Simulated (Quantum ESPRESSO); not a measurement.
# Simulated XPS, UPS and emission spectra of RbNO3, part 5 of 16

What would valence photoemission of RbNO3 look like, and what sets its shape?

Quantum ESPRESSO 7.5; DFT, PBEsol, plane waves, ultrasoft GBRV pseudopotentials, scalar-relativistic (the session's first sound run).

So far. Step 2 (The base run: self-consistent run): At this level the gap is 3.02 eV on the k-mesh of the self-consistent run, which can miss the band edges.

## (5) The base run: bands (continued)

The electronic bands at the labelled points (eV, zero at the valence-band maximum; v1 is the highest filled band, c1 the lowest empty one):

| point | v4 | v3 | v2 | v1 | c1 | c2 |
| --- | --- | --- | --- | --- | --- | --- |
| Γ | -1.93 | -1.89 | -1.89 | -0.05 | 3.49 | 4.68 |
| halfway | -2.04 | -1.70 | -1.70 | -0.03 | 3.15 | 6.01 |
| T | -2.03 | -1.62 | -1.62 | 0.00 | 3.02 | 6.93 |
| halfway | -2.02 | -1.66 | -1.62 | -0.04 | 3.11 | 7.00 |
| H2 | -2.01 | -1.73 | -1.64 | -0.14 | 3.29 | 7.08 |
| jump to H0 | -2.01 | -1.73 | -1.64 | -0.14 | 3.29 | 7.08 |
| halfway | -2.02 | -1.81 | -1.67 | -0.27 | 3.46 | 6.80 |
| L | -2.08 | -1.76 | -1.70 | -0.28 | 3.42 | 6.58 |
| halfway | -2.03 | -1.80 | -1.79 | -0.17 | 3.44 | 5.44 |
| Γ | -1.93 | -1.89 | -1.89 | -0.05 | 3.49 | 4.68 |
| halfway | -1.98 | -1.83 | -1.75 | -0.23 | 3.48 | 5.76 |
| S0 | -2.01 | -1.82 | -1.65 | -0.23 | 3.43 | 6.82 |
| jump to S2 | -2.01 | -1.82 | -1.65 | -0.23 | 3.43 | 6.82 |
| halfway | -1.99 | -1.84 | -1.64 | -0.20 | 3.42 | 6.83 |
| F | -1.97 | -1.85 | -1.64 | -0.19 | 3.42 | 6.83 |
| halfway | -1.96 | -1.83 | -1.75 | -0.14 | 3.38 | 5.80 |
| Γ | -1.93 | -1.89 | -1.89 | -0.05 | 3.49 | 4.68 |

The electronic bands as a text plot (rows in eV, shown from -8.0 to 4.7 only; labels by their first letter):

```
    4.4 |                                +
    3.9 |
    3.4 |+++++++      +++++++++++++++++++++++++++++++++++++++++++
    2.8 |       ++++++
    2.3 |
    1.8 |
    1.2 |
    0.7 |
    0.2 |**************                 ***                    **
   -0.3 |              *****************   ********************
   -0.9 |
   -1.4 |       ***********                        ******
   -1.9 |********************************************************
   -2.5 |                 **********          ******
   -3.0 |
   -3.5 |
   -4.0 |
   -4.6 |
   -5.1 |
   -5.6 |
   -6.2 |
   -6.7 |       ************
   -7.2 |*******       ******************************************
   -7.7 |********************************************************
         Γ         T   H|H      L        Γ         S|SF         Γ
```

At this level the gap is 3.02 eV on the path.

The path shows a direct gap of 3.02 eV (valence top at T, conduction bottom at T).

## (6) With spin–orbit coupling: self-consistent run

This step: DFT, PBEsol, plane waves, norm-conserving PseudoDojo pseudopotentials, with spin-orbit coupling (Quantum ESPRESSO 7.5).

Spin–orbit coupling splits and shifts levels of heavy atoms, so the bands are solved again with spinors.

scf.in

```
&control
  calculation = 'scf'
  prefix = 'pes'
  outdir = './tmp'
  pseudo_dir = './pp'
  tprnfor = .true.
  tstress = .true.
/
&system
  ibrav = 0
  nat = 5
  ntyp = 3
  ecutwfc = 84.0
  ecutrho = 336.0
  occupations = 'smearing'
  nbnd = 60
  smearing = 'fd'
  degauss = 0.00147
  noncolin = .true.
  lspinorb = .true.
/
&electrons
  conv_thr = 3e-08
  mixing_beta = 0.5
  electron_maxstep = 120
/
ATOMIC_SPECIES
Rb 85.4678 Rb.upf
O 15.9990 O.upf
N 14.0070 N.upf
CELL_PARAMETERS angstrom
 2.819723648 1.627968207 3.460266345
 -2.819723648 1.627968207 3.460266345
 0.000000000 -3.255936414 3.460266345
ATOMIC_POSITIONS crystal
Rb 0.505086000 0.505086000 0.505086000
O 0.095100000 0.095100000 0.705558000
O 0.705558000 0.095100000 0.095100000
O 0.095100000 0.705558000 0.095100000
N 0.966257000 0.966257000 0.966257000
K_POINTS automatic
6 6 6 0 0 0
```

Run with:

```sh
OMP_NUM_THREADS=1 mpirun -n 4 pw.x -nk 4 -in scf.in > scf.out
```

Output:

```text
[banner, memory and clock lines left out]
Program PWSCF v.7.5 starts

          URL

     Message from routine setup:
     using ibrav=0 with symmetry is DISCOURAGED, use correct ibrav instead

     G-vector sticks info

     bravais-lattice index     =            0
     lattice parameter (alat)  =       8.9786  a.u.
     unit-cell volume          =     643.1464 (a.u.)^3
     number of atoms/cell      =            5
     number of atomic types    =            3
     number of electrons       =        32.00
     number of Kohn-Sham states=           60
     kinetic-energy cutoff     =      84.0000  Ry
     charge density cutoff     =     336.0000  Ry
     scf convergence threshold =      3.0E-08
     mixing beta               =       0.5000
     number of iterations used =            8  plain     mixing
     Exchange-correlation= PBESOL
                           (   1   4  10   8   0   0   0)
     Non magnetic calculation with spin-orbit

     celldm(1)=   8.978599  celldm(2)=   0.000000  celldm(3)=   0.000000
     celldm(4)=   0.000000  celldm(5)=   0.000000  celldm(6)=   0.000000

     crystal axes: (cart. coord. in units of alat)
               a(1) = (   0.593467   0.342639   0.728282 )
               a(2) = (  -0.593467   0.342639   0.728282 )
               a(3) = (   0.000000  -0.685277   0.728282 )

     reciprocal axes: (cart. coord. in units 2 pi/alat)
               b(1) = (  0.842506  0.486421  0.457698 )
               b(2) = ( -0.842506  0.486421  0.457698 )
               b(3) = (  0.000000 -0.972842  0.457698 )

     PseudoPot. # 1 for Rb read from file:
     ./pp/Rb.upf
     Pseudo is Norm-conserving + core correction, Zval =  9.0
     Generated using ONCVPSP code by D. R. Hamann
     Using radial grid of 2280 points, 10 beta functions with:
                l(1) =   0
                l(2) =   0
                l(3) =   1
                l(4) =   1
                l(5) =   1
                l(6) =   1
                l(7) =   2
                l(8) =   2
                l(9) =   2
               l(10) =   2

     PseudoPot. # 2 for O  read from file:
     ./pp/O.upf
     Pseudo is Norm-conserving + core correction, Zval =  6.0
     Generated using ONCVPSP code by D. R. Hamann
     Using radial grid of  936 points,  8 beta functions with:
                l(1) =   0
                l(2) =   0
                l(3) =   1
                l(4) =   1
                l(5) =   1
                l(6) =   1
                l(7) =   2
                l(8) =   2

     PseudoPot. # 3 for N  read from file:
     ./pp/N.upf
     Pseudo is Norm-conserving + core correction, Zval =  5.0
     Generated using ONCVPSP code by D. R. Hamann
     Using radial grid of 1070 points,  6 beta functions with:
                l(1) =   0
                l(2) =   0
                l(3) =   1
                l(4) =   1
                l(5) =   1
                l(6) =   1

     atomic species   valence    mass     pseudopotential
     Rb                9.00    85.46780     Rb( 1.00)
     O                 6.00    15.99900     O ( 1.00)
     N                 5.00    14.00700     N ( 1.00)

      6 Sym. Ops. (no inversion) found

   Cartesian axes

     site n.     atom                  positions (alat units)
         1        Rb     tau(   1) = (   0.0000000  -0.0000000   1.1035358  )
         2        O      tau(   2) = (   0.0000000  -0.4183329   0.6523648  )
         3        O      tau(   3) = (   0.3622869   0.2091664   0.6523648  )
         4        O      tau(   4) = (  -0.3622869   0.2091664   0.6523648  )
         5        N      tau(   5) = (   0.0000000  -0.0000000   2.1111240  )

     number of k points=    32  Fermi-Dirac smearing, width (Ry)=  0.0015
                       cart. coord. in units 2pi/alat
        k(    1) = (   0.0000000   0.0000000   0.0000000), wk =   0.0046296
        k(    2) = (   0.0000000  -0.1621404   0.0762830), wk =   0.0277778
        k(    3) = (   0.0000000  -0.3242808   0.1525660), wk =   0.0277778
        k(    4) = (   0.0000000   0.4864212  -0.2288489), wk =   0.0138889
        k(    5) = (  -0.1404177  -0.0810702   0.1525660), wk =   0.0277778
        k(    6) = (  -0.1404177  -0.2432106   0.2288489), wk =   0.0555556
        k(    7) = (  -0.1404177   0.5674914  -0.1525660), wk =   0.0555556
        k(    8) = (  -0.1404177   0.4053510  -0.0762830), wk =   0.0555556
        k(    9) = (  -0.1404177   0.2432106   0.0000000), wk =   0.0277778
        k(   10) = (  -0.2808354  -0.1621404   0.3051319), wk =   0.0277778
        k(   11) = (  -0.2808354   0.6485616  -0.0762830), wk =   0.0555556
        k(   12) = (  -0.2808354   0.4864212  -0.0000000), wk =   0.0277778
        k(   13) = (   0.4212531   0.2432106  -0.4576979), wk =   0.0138889
        k(   14) = (  -0.0000000   0.0000000   0.2288489), wk =   0.0092593
        k(   15) = (  -0.0000000  -0.1621404   0.3051319), wk =   0.0277778
        k(   16) = (  -0.0000000   0.6485616  -0.0762830), wk =   0.0277778
[...]
k(   25) = (   0.5616709  -0.0000000  -0.2288489), wk =   0.0277778
        k(   26) = (   0.4212531   0.2432106  -0.2288489), wk =   0.0277778
        k(   27) = (  -0.0000000   0.0000000   0.4576979), wk =   0.0092593
        k(   28) = (  -0.0000000   0.8107021   0.0762830), wk =   0.0277778
        k(   29) = (  -0.0000000   0.6485616   0.1525660), wk =   0.0277778
        k(   30) = (   0.7020886   0.4053510  -0.3051319), wk =   0.0277778
        k(   31) = (   0.7020886   0.2432106  -0.2288489), wk =   0.0277778
        k(   32) = (   0.0000000   0.0000000  -0.6865468), wk =   0.0046296

     Dense  grid:    66849 G-vectors     FFT dimensions: (  54,  54,  54)

     Initial potential from superposition of free atoms

     starting charge      31.9760, renormalised to      32.0000
     Starting wfcs are   42 randomized atomic wfcs +   18 random wfcs

     per-process dynamical memory:   221.4 Mb

     Self-consistent Calculation

     iteration #  1     ecut=    84.00 Ry     beta= 0.50
     Davidson diagonalization with overlap
     ethr =  1.00E-02,  avg # of iterations =  6.6

     total energy              =    -173.32942009 Ry
     estimated scf accuracy    <       0.73157980 Ry

     iteration #  2     ecut=    84.00 Ry     beta= 0.50
     Davidson diagonalization with overlap
     ethr =  2.29E-03,  avg # of iterations =  2.0

     total energy              =    -173.51976623 Ry
     estimated scf accuracy    <       0.26632505 Ry

     iteration #  3     ecut=    84.00 Ry     beta= 0.50
     Davidson diagonalization with overlap
[...]
Davidson diagonalization with overlap
     ethr =  3.03E-06,  avg # of iterations =  2.7

     total energy              =    -173.56822738 Ry
     estimated scf accuracy    <       0.00002550 Ry

     iteration #  6     ecut=    84.00 Ry     beta= 0.50
     Davidson diagonalization with overlap
     ethr =  7.97E-08,  avg # of iterations =  2.0

     total energy              =    -173.56823303 Ry
     estimated scf accuracy    <       0.00000191 Ry

     iteration #  7     ecut=    84.00 Ry     beta= 0.50
     Davidson diagonalization with overlap
     ethr =  5.98E-09,  avg # of iterations =  2.0

     total energy              =    -173.56823342 Ry
     estimated scf accuracy    <       0.00000011 Ry

     iteration #  8     ecut=    84.00 Ry     beta= 0.50
     Davidson diagonalization with overlap
     ethr =  3.43E-10,  avg # of iterations =  2.0

     End of self-consistent calculation

          k = 0.0000 0.0000 0.0000 (  8371 PWs)   bands (ev):

   -23.9954 -23.9954 -22.9871 -22.9871 -18.4460 -18.4460 -18.4436 -18.4436
    -8.1079  -8.1079  -7.6620  -7.6620  -6.8501  -6.8501  -6.8303  -6.8303
    -6.0754  -6.0754  -5.6107  -5.6107  -5.6067  -5.6067  -0.4565  -0.4565
    -0.4266  -0.4266  -0.4102  -0.4102  -0.4065  -0.4065   1.4237   1.4237
     4.9259   4.9259   6.1664   6.1664   9.5281   9.5281   9.5290   9.5290
     9.8530   9.8530  10.9387  10.9387  11.9159  11.9159  11.9273  11.9273
    13.8583  13.8583  14.0775  14.0775  14.1462  14.1462  15.6285  15.6285
    15.6408  15.6408  15.7242  15.7243

          k = 0.0000-0.1621 0.0763 (  8365 PWs)   bands (ev):

   -23.9887 -23.9887 -22.9931 -22.9931 -18.4486 -18.4486 -18.4443 -18.4443
    -8.1971  -8.0983  -7.7226  -7.5385  -6.9037  -6.8788  -6.8065  -6.7355
    -6.1132  -6.1128  -5.5939  -5.5876  -5.5813  -5.5782  -0.5438  -0.5397
    -0.5045  -0.4996  -0.3665  -0.3641  -0.3483  -0.3442   1.3656   1.3663
     4.8982   4.8989   6.5286   6.5297   9.3876   9.3902   9.7064   9.7075
     9.9889   9.9962  10.9545  10.9679  11.8954  11.8973  12.0280  12.0339
    13.2555  13.2645  13.9611  13.9672  14.0574  14.0587  15.0312  15.0530
    15.4831  15.4900  16.0521  16.0582

          k = 0.0000-0.3243 0.1526 (  8356 PWs)   bands (ev):

   -23.9751 -23.9751 -23.0056 -23.0056 -18.4553 -18.4552 -18.4441 -18.4441
    -8.2618  -8.1900  -7.6586  -7.5068  -6.9372  -6.9180  -6.7122  -6.6358
[...]
15.1410  15.1471  15.8299  15.8342

          k = 0.0000 0.4864-0.2288 (  8348 PWs)   bands (ev):

[...]
15.2641  15.2641  15.8007  15.8007

          k =-0.1404-0.0811 0.1526 (  8368 PWs)   bands (ev):

[...]
15.2356  15.2431  16.3150  16.3239

          k =-0.1404-0.2432 0.2288 (  8366 PWs)   bands (ev):

[...]
15.0832  15.0899  16.0777  16.0897

          k =-0.1404 0.5675-0.1526 (  8354 PWs)   bands (ev):

[...]
15.2792  15.2917  16.0637  16.0659

          k =-0.1404 0.4054-0.0763 (  8340 PWs)   bands (ev):

[...]
15.7626  15.7742  16.0575  16.0796

          k =-0.1404 0.2432 0.0000 (  8351 PWs)   bands (ev):

[...]
15.4506  15.4730  16.0267  16.0324

          k =-0.2808-0.1621 0.3051 (  8377 PWs)   bands (ev):

[...]
15.1355  15.1359  15.8020  15.8254

          k =-0.2808 0.6486-0.0763 (  8365 PWs)   bands (ev):

[...]
15.1576  15.1733  15.8929  15.9140

          k =-0.2808 0.4864-0.0000 (  8364 PWs)   bands (ev):

[...]
15.4642  15.4973  16.4114  16.4246

          k = 0.4213 0.2432-0.4577 (  8358 PWs)   bands (ev):

[...]
15.2192  15.2192  15.7778  15.7778

          k =-0.0000 0.0000 0.2288 (  8347 PWs)   bands (ev):

[...]
15.6107  15.6110  16.0522  16.0522

          k =-0.0000-0.1621 0.3051 (  8361 PWs)   bands (ev):

[...]
15.1834  15.1925  16.0557  16.0611

          k =-0.0000 0.6486-0.0763 (  8382 PWs)   bands (ev):

[...]
15.0229  15.0325  15.9976  16.0055

          k =-0.0000 0.4864-0.0000 (  8344 PWs)   bands (ev):

[...]
k =-0.0000 0.3243 0.0763 (  8355 PWs)   bands (ev):

[...]
k =-0.1404-0.0811 0.3814 (  8379 PWs)   bands (ev):

[...]
k =-0.1404 0.7296 0.0000 (  8389 PWs)   bands (ev):

[...]
k =-0.1404 0.5675 0.0763 (  8362 PWs)   bands (ev):

[...]
k =-0.1404 0.4054 0.1526 (  8347 PWs)   bands (ev):

[...]
k = 0.5617 0.3243-0.3814 (  8379 PWs)   bands (ev):

[...]
k = 0.5617 0.1621-0.3051 (  8360 PWs)   bands (ev):

[...]
k = 0.5617-0.0000-0.2288 (  8350 PWs)   bands (ev):

[...]
15.2551  15.2676  16.2667  16.2700

          k = 0.4213 0.2432-0.2288 (  8362 PWs)   bands (ev):

[...]
15.4854  15.4927  15.7996  15.8247

          k =-0.0000 0.0000 0.4577 (  8383 PWs)   bands (ev):

[...]
15.4592  15.4592  15.5061  15.5086

          k =-0.0000 0.8107 0.0763 (  8394 PWs)   bands (ev):

[...]
15.0281  15.0320  15.3017  15.3246

          k =-0.0000 0.6486 0.1526 (  8373 PWs)   bands (ev):

[...]
14.9004  14.9137  15.3550  15.3799

          k = 0.7021 0.4054-0.3051 (  8375 PWs)   bands (ev):

[...]
15.2151  15.2371  15.2519  15.2549

          k = 0.7021 0.2432-0.2288 (  8376 PWs)   bands (ev):

[...]
12.4312  12.4411  13.2765  13.2948  13.4235  13.4303  14.4478  14.4646
    14.9785  14.9908  15.0823  15.0883

          k = 0.0000 0.0000-0.6865 (  8360 PWs)   bands (ev):

   -23.9651 -23.9651 -22.9998 -22.9998 -18.4557 -18.4557 -18.4534 -18.4534
    -8.4583  -8.4583  -7.6699  -7.6699  -7.0874  -7.0874  -6.6496  -6.6496
    -6.2423  -6.2423  -5.4322  -5.4322  -5.3817  -5.3817  -0.5501  -0.5501
    -0.5206  -0.5206  -0.1450  -0.1450  -0.1392  -0.1392   1.4752   1.4752
     4.4687   4.4687   8.3883   8.3883   9.5382   9.5382  10.4793  10.4793
    10.5001  10.5001  10.8573  10.8573  12.3074  12.3074  12.3882  12.3882
    12.5586  12.5586  12.5777  12.5777  12.6003  12.6003  14.0452  14.0453
    15.6236  15.6237  15.6730  15.6731

     the Fermi energy is     3.8771 ev

!    total energy              =    -173.56823344 Ry
     estimated scf accuracy    <          4.5E-09 Ry
     smearing contrib. (-TS)   =      -0.00000000 Ry
     internal energy E=F+TS    =    -173.56823344 Ry

     The total energy is F=E-TS. E is the sum of the following terms:
     one-electron contribution =    -102.82981613 Ry
     hartree contribution      =      64.14345109 Ry
     xc contribution           =     -44.54788008 Ry
     ewald contribution        =     -90.33398832 Ry

     convergence has been achieved in   8 iterations

     Forces acting on atoms (cartesian axes, Ry/au):

     atom    1 type  1   force =    -0.00000000    0.00000000    0.00428643
     atom    2 type  2   force =    -0.00000000   -0.02257694   -0.00092065
     atom    3 type  2   force =     0.01955220    0.01128847   -0.00092065
     atom    4 type  2   force =    -0.01955220    0.01128847   -0.00092065
     atom    5 type  3   force =     0.00000000   -0.00000000   -0.00152449

     Total force =     0.039400     Total SCF correction =     0.000122

     Computing stress (Cartesian axis) and pressure

          total   stress  (Ry/bohr**3)                   (kbar)     P=      -18.92
  -0.00016980   0.00000000   0.00000000          -24.98        0.00        0.00
   0.00000000  -0.00016980   0.00000000            0.00      -24.98        0.00
   0.00000000   0.00000000  -0.00004630            0.00        0.00       -6.81

     XML data file, charge density, pseudopotentials, collected wavefunctions

                                        0.00s GPU  (     287 calls)
```

The job ended after 2.6 min (4 MPI ranks of Arm Neoverse V1, shared host).

Numbers from this step:

* free energy: -2361.5161 eV
* Fermi energy: 3.877 eV
* pressure: -1.892 GPa
* gap on the k-mesh: 2.993 eV

The run ends at a pressure of -1.89 GPa, with forces up to 0.58 eV/Å.

(Part 5 of 16 ends here.)

[Logs are printed without paths, hosts, clocks, repeated set-up lines and the standing remarks that a program may print on its own settings, such as how far it seeks lower states.]

[Hosts, paths, dates, database ids (printed as entryN), source tags and the programs' standing remarks are cut or masked in the printed files.]

[Maps of the electrostatic potential energy from the unnamed code leave out the sawtooth potential of an applied field or a dipole correction, so their vacuum need not be flat; work functions include it.]

[Peak lists hold at most the 14 tallest peaks of each spectrum; further lines can be left out.]
